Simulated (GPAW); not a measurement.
# A GW chain in GPAW: CaS (Oldhamite)

Wanted: ground state, empty states, screening and self-energy for CaS (Oldhamite).

Method: LDA and many-body steps on it, plane waves, in GPAW 26.7.0.

Most raw output is cut from this account.

The database entry behind the starting cell differs from later determinations by our own check (0.1 to 0.3 % short, probably kX units), so it need not match the best structure at ambient conditions.

## Step 1: Starting point

The structure is cubic, space group Fm-3m (No. 225). The conventional cell has a = 5.686 Å, b = 5.686 Å, c = 5.686 Å, α = 90.00°, β = 90.00°, γ = 90.00°. Ca has 6 S at 2.84 Å nearest. S has 6 Ca at 2.84 Å nearest. Farther neighbours and most contacts between anions are not listed.

Structure file:

```cif
data_structure
_symmetry_space_group_name_H-M 'P 1'
_symmetry_Int_Tables_number 1
_cell_length_a 4.0206
_cell_length_b 4.0206
_cell_length_c 4.0206
_cell_angle_alpha 60.000
_cell_angle_beta 60.000
_cell_angle_gamma 60.000
_cell_volume 45.96
loop_
_atom_site_label
_atom_site_type_symbol
_atom_site_fract_x
_atom_site_fract_y
_atom_site_fract_z
_atom_site_occupancy
Ca1 Ca 0.00000 0.00000 0.00000 1
S2 S 0.50000 0.50000 0.50000 1
```

The cell and positions come from the Crystallography Open Database and are kept as given unless a step says otherwise.

## Step 2: Ground state

This step: GPAW 26.7.0; DFT, LDA, plane waves, PAW.

The ground-state density comes first.

Input file run.py:

```python
import json
import numpy as np
from gpaw.mpi import world
from ase import Atoms
from gpaw import GPAW, PW, FermiDirac

atoms = Atoms(['Ca', 'S'],
    cell=[[0.0000000000, 2.8430000000, 2.8430000000],
      [2.8430000000, 0.0000000000, 2.8430000000],
      [2.8430000000, 2.8430000000, 0.0000000000]],
    scaled_positions=[[0.0000000000, 0.0000000000, 0.0000000000],
      [0.5000000000, 0.5000000000, 0.5000000000]],
    pbc=(True, True, True))
calc = GPAW(mode=PW(450),
    xc='LDA',
    kpts={'size': (8, 8, 8), 'gamma': True},
    occupations=FermiDirac(0.001),
    nbands=-7,
    convergence={'density': 1e-6, 'bands': -3},
    maxiter=100,
    txt='gs.txt')
atoms.calc = calc
res = {'energy': atoms.get_potential_energy()}
kpts = calc.get_ibz_k_points()
res['kpts'] = kpts
res['eigenvalues'] = [calc.get_eigenvalues(kpt=k) for k in range(len(kpts))]
res['n_electrons'] = calc.get_number_of_electrons()
calc.write('gs.gpw')

if world.rank == 0:
    with open('result.json', 'w') as f:
        json.dump(res, f, default=lambda x: x.tolist())
```

On the command line:

```console
$ mpirun -n 8 gpaw python run.py
```

It took 7.8 s on 8 MPI ranks of AMD EPYC 7R43, shared host; peak memory 1.2 GiB.

This step gave:

* total energy: -11.49 eV
* gap: 2.164 eV
* k of the valence top: 0, 0, 0
* k of the conduction bottom: 0.5, 0.5, 0
* least direct gap: 2.991 eV

The gap is indirect, with the least direct gap 0.83 eV higher.

## Step 3: Bands along the symmetry lines

The cheap functional maps the bands first; the places of the edges decide which points the dearer methods must see.

Input file run.py:

```python
import json
import numpy as np
from gpaw.mpi import world
from gpaw import GPAW

path = [[0.000000, 0.000000, 0.000000],
    [0.062500, 0.000000, 0.062500],
    [0.125000, 0.000000, 0.125000],
    [0.187500, 0.000000, 0.187500],
    [0.250000, 0.000000, 0.250000],
    [0.312500, 0.000000, 0.312500],
    [0.375000, 0.000000, 0.375000],
    [0.437500, 0.000000, 0.437500],
    [0.500000, 0.000000, 0.500000],
    [0.515625, 0.031250, 0.515625],
    [0.531250, 0.062500, 0.531250],
    [0.546875, 0.093750, 0.546875],
    [0.562500, 0.125000, 0.562500],
    [0.578125, 0.156250, 0.578125],
    [0.593750, 0.187500, 0.593750],
    [0.609375, 0.218750, 0.609375],
    [0.625000, 0.250000, 0.625000],
    [0.375000, 0.375000, 0.750000],
    [0.328125, 0.328125, 0.656250],
    [0.281250, 0.281250, 0.562500],
    [0.234375, 0.234375, 0.468750],
    [0.187500, 0.187500, 0.375000],
    [0.140625, 0.140625, 0.281250],
    [0.093750, 0.093750, 0.187500],
    [0.046875, 0.046875, 0.093750],
    [0.000000, 0.000000, 0.000000],
    [0.062500, 0.062500, 0.062500],
    [0.125000, 0.125000, 0.125000],
    [0.187500, 0.187500, 0.187500],
    [0.250000, 0.250000, 0.250000],
    [0.312500, 0.312500, 0.312500],
    [0.375000, 0.375000, 0.375000],
    [0.437500, 0.437500, 0.437500],
    [0.500000, 0.500000, 0.500000],
    [0.500000, 0.468750, 0.531250],
    [0.500000, 0.437500, 0.562500],
    [0.500000, 0.406250, 0.593750],
    [0.500000, 0.375000, 0.625000],
    [0.500000, 0.343750, 0.656250],
    [0.500000, 0.312500, 0.687500],
    [0.500000, 0.281250, 0.718750],
    [0.500000, 0.250000, 0.750000],
    [0.500000, 0.218750, 0.718750],
    [0.500000, 0.187500, 0.687500],
    [0.500000, 0.156250, 0.656250],
    [0.500000, 0.125000, 0.625000],
    [0.500000, 0.093750, 0.593750],
    [0.500000, 0.062500, 0.562500],
    [0.500000, 0.031250, 0.531250],
    [0.500000, 0.000000, 0.500000]]
calc = GPAW('gs.gpw').fixed_density(kpts=path,
    symmetry='off',
    nbands=18,
    convergence={'bands': 14},
    txt='bands.txt')
res = {}
kpts = calc.get_ibz_k_points()
res['kpts'] = kpts
res['eigenvalues'] = [calc.get_eigenvalues(kpt=k) for k in range(len(kpts))]
res['n_electrons'] = calc.get_number_of_electrons()

if world.rank == 0:
    with open('result.json', 'w') as f:
        json.dump(res, f, default=lambda x: x.tolist())
```

On the command line:

```console
$ mpirun -n 8 gpaw python run.py
```

Elapsed: 7.5 s, on 8 MPI ranks; peak memory 1.2 GiB; 52 s of CPU time.

Numbers from this step:

```
gap                        : 2.164 eV
k of the valence top       : 0, 0, 0
k of the conduction bottom : 0.5, 0, 0.5
least direct gap           : 2.991 eV
```

The gap is 2.164 eV, as in the run before at this level.

Electronic bands along the path, in eV, zero at the top of the highest filled band; v1 is the highest filled band, c1 the lowest empty one:

| point | v4 | v3 | v2 | v1 | c1 | c2 | c3 | c4 |
| --- | --- | --- | --- | --- | --- | --- | --- | --- |
| Γ | -11.32 | 0.00 | 0.00 | 0.00 | 3.90 | 3.98 | 3.98 | 3.98 |
| halfway | -10.89 | -2.02 | -0.55 | -0.55 | 2.92 | 4.98 | 5.00 | 5.71 |
| X | -10.67 | -2.33 | -0.83 | -0.83 | 2.16 | 5.45 | 5.78 | 6.60 |
| halfway | -10.63 | -2.27 | -1.22 | -0.90 | 2.58 | 5.72 | 6.15 | 6.48 |
| U | -10.56 | -2.09 | -1.93 | -1.04 | 3.50 | 6.12 | 6.24 | 6.24 |
| jump to K | -10.56 | -2.09 | -1.93 | -1.04 | 3.50 | 6.12 | 6.24 | 6.24 |
| halfway | -10.80 | -2.17 | -0.92 | -0.91 | 4.46 | 4.76 | 5.06 | 5.64 |
| Γ | -11.32 | 0.00 | 0.00 | 0.00 | 3.90 | 3.98 | 3.98 | 3.98 |
| halfway | -10.92 | -1.89 | -0.69 | -0.69 | 4.08 | 4.78 | 4.78 | 6.03 |
| L | -10.47 | -3.19 | -1.18 | -1.18 | 5.01 | 5.88 | 6.00 | 6.00 |
| halfway | -10.51 | -2.71 | -1.54 | -1.19 | 4.80 | 5.12 | 6.25 | 6.58 |
| W | -10.55 | -1.83 | -1.83 | -1.59 | 4.65 | 4.65 | 5.81 | 6.27 |
| halfway | -10.61 | -2.21 | -1.24 | -1.24 | 2.98 | 5.65 | 6.13 | 6.41 |
| X | -10.67 | -2.33 | -0.83 | -0.83 | 2.16 | 5.45 | 5.78 | 6.60 |

## Step 4: Empty states on the mesh, 6×6×6 mesh, 251 bands

The sums over transitions need many empty states on a uniform mesh; this step solves for them.

Input file run.py:

```python
import json
import numpy as np
from gpaw.mpi import world
from gpaw import GPAW

calc = GPAW('gs.gpw').fixed_density(kpts={'size': (6, 6, 6), 'gamma': True},
    parallel={'domain': 1, 'band': 1},
    txt='nscf.txt')
calc.diagonalize_full_hamiltonian(nbands=251)
calc.write('full.gpw', mode='all')
res = {}
kpts = calc.get_ibz_k_points()
res['kpts'] = kpts
res['eigenvalues'] = [calc.get_eigenvalues(kpt=k) for k in range(len(kpts))]
res['n_electrons'] = calc.get_number_of_electrons()

if world.rank == 0:
    with open('result.json', 'w') as f:
        json.dump(res, f, default=lambda x: x.tolist())
```

On the command line:

```console
$ mpirun -n 8 gpaw python run.py
```

Run time: 10 s. Hardware: 8 MPI ranks; peak memory 1.7 GiB; 75 s of CPU time.

Numbers from this step:

```
gap                                                           : 2.164 eV
k of the valence top                                          : 0, 0, 0
k of the conduction bottom                                    : 0.5, 0.5, 0
least direct gap                                              : 2.991 eV
k points computed                                             : 16
lowest point of the top converged band, above the valence top : 158.3370 eV
```

On this mesh the gap is 2.164 eV.

## Step 5: Screening and self-energy, 6×6×6 mesh, 241 bands, screening to 175 eV

G0W0 replaces the xc potential by the self-energy, built once from these orbitals. Only a window of levels is corrected, while the sums run over the empty bands that the input names.

This step: G0W0 on LDA, plane waves, PAW.

Input file run.py:

```python
import json
import numpy as np
from gpaw.mpi import world
from gpaw.response.g0w0 import G0W0

gw = G0W0('full.gpw',
    filename='gw',
    kpts=[0, 12],
    bands=(6, 10),
    ecut=175,
    nbands=241,
    integrate_gamma='WS',
    ppa=True)
gw.calculate()
res = {mode: {k: v for k, v in r.items() if k != 'sigma_eskwn'}
       for mode, r in gw.all_results.items()}

if world.rank == 0:
    with open('result.json', 'w') as f:
        json.dump(res, f, default=lambda x: x.tolist())
```

On the command line:

```console
$ mpirun -n 8 gpaw python run.py
```

The job ended after 3.5 min (8 MPI ranks; peak memory 2.3 GiB).

Numbers from this step:

* G0W0 gap on the points computed: 4.192 eV
* least direct G0W0 gap on the computed points: 5.105 eV
* Z at the valence top: 0.7844
* Z at the conduction bottom: 0.8211
* starting gap on the mesh: 2.164 eV
* k of the valence top: 0, 0, 0
* k of the conduction bottom: 0.5, 0.5, 0

The gap on the mesh goes from 2.16 eV to 4.19 eV, a correction of +2.03 eV.

Limits: finite bands, cutoff and mesh. v1 is the top filled band, c1 the lowest empty one. Levels before and after the correction, in eV, zero at the valence-band top of each column:

|  | conduction bottom | valence top |
| --- | --- | --- |
| Kohn-Sham | 2.16 | 0.00 |
| G0W0 | 4.19 | 0.00 |

|  | level | energy (eV) |
| --- | --- | --- |
| Kohn-Sham | Γ v2-v1 | 0.000 |
| Kohn-Sham | Γ c1 | 3.903 |
| Kohn-Sham | Γ c2 | 3.976 |
| Kohn-Sham | (0.5 0.5 0) v2-v1 | -0.827 |
| Kohn-Sham | (0.5 0.5 0) c1 | 2.164 |
| Kohn-Sham | (0.5 0.5 0) c2 | 5.452 |
| G0W0 | Γ v2-v1 | 0.000 |
| G0W0 | Γ c1 | 5.388 |
| G0W0 | Γ c2 | 6.540 |
| G0W0 | (0.5 0.5 0) v2-v1 | -0.913 |
| G0W0 | (0.5 0.5 0) c1 | 4.192 |
| G0W0 | (0.5 0.5 0) c2 | 8.562 |

## Step 6: Where the time went

Times are wall times on 8 MPI ranks of AMD EPYC 7R43, shared host, good to a factor of about two.

| step | time | share | memory (GiB) |
| --- | --- | --- | --- |
| ground state | 7.8 s | 3 % | 1.2 |
| bands along the symmetry lines | 7.5 s | 3 % | 1.2 |
| empty states on the mesh | 10 s | 4 % | 1.7 |
| screening and self-energy | 3.5 min | 89 % | 2.3 |

## Step 7: Outcome

```json
{
 "LDA gap": "2.16 eV, indirect",
 "G0W0 gap on the mesh": "4.19 eV",
 "GW settings": "6×6×6 mesh, 241 bands, screening to 175 eV, Godby-Needs plasmon pole",
 "known limits": "not at the basis limit"
}
```

What this shows: G0W0 moves the gap on the mesh from 2.16 eV to 4.19 eV (+2.03 eV), with Z of 0.78 and 0.82 at the edges. Only 2 of the mesh's irreducible points were corrected, so a valley elsewhere could overtake. The dearest step here is «screening and self-energy». Bands and cutoff are finite, so the gap is not at the basis limit. The miss can reach some tenths of an eV and take either sign; the mesh is an error of its own. These stock PAW sets were not made for GW. In the G0W0 run levels were corrected at 2 k points alone, so a gap called «on the mesh» is the least over those, and an edge elsewhere would be missed.

[Paths, hosts, dates, memory and timing lines, banners, echoed tables and standing remarks are left out of the program output.]

[Logs are printed without paths, hosts, clocks, repeated set-up lines and the standing remarks that a program may print on its own settings, such as how far it seeks lower states.]

[Runs of the session that timed out or met a known fault of the program may be left out.]

[Hosts, paths, dates, database ids (printed as entryN), source tags and the programs' standing remarks are cut or masked in the printed files.]
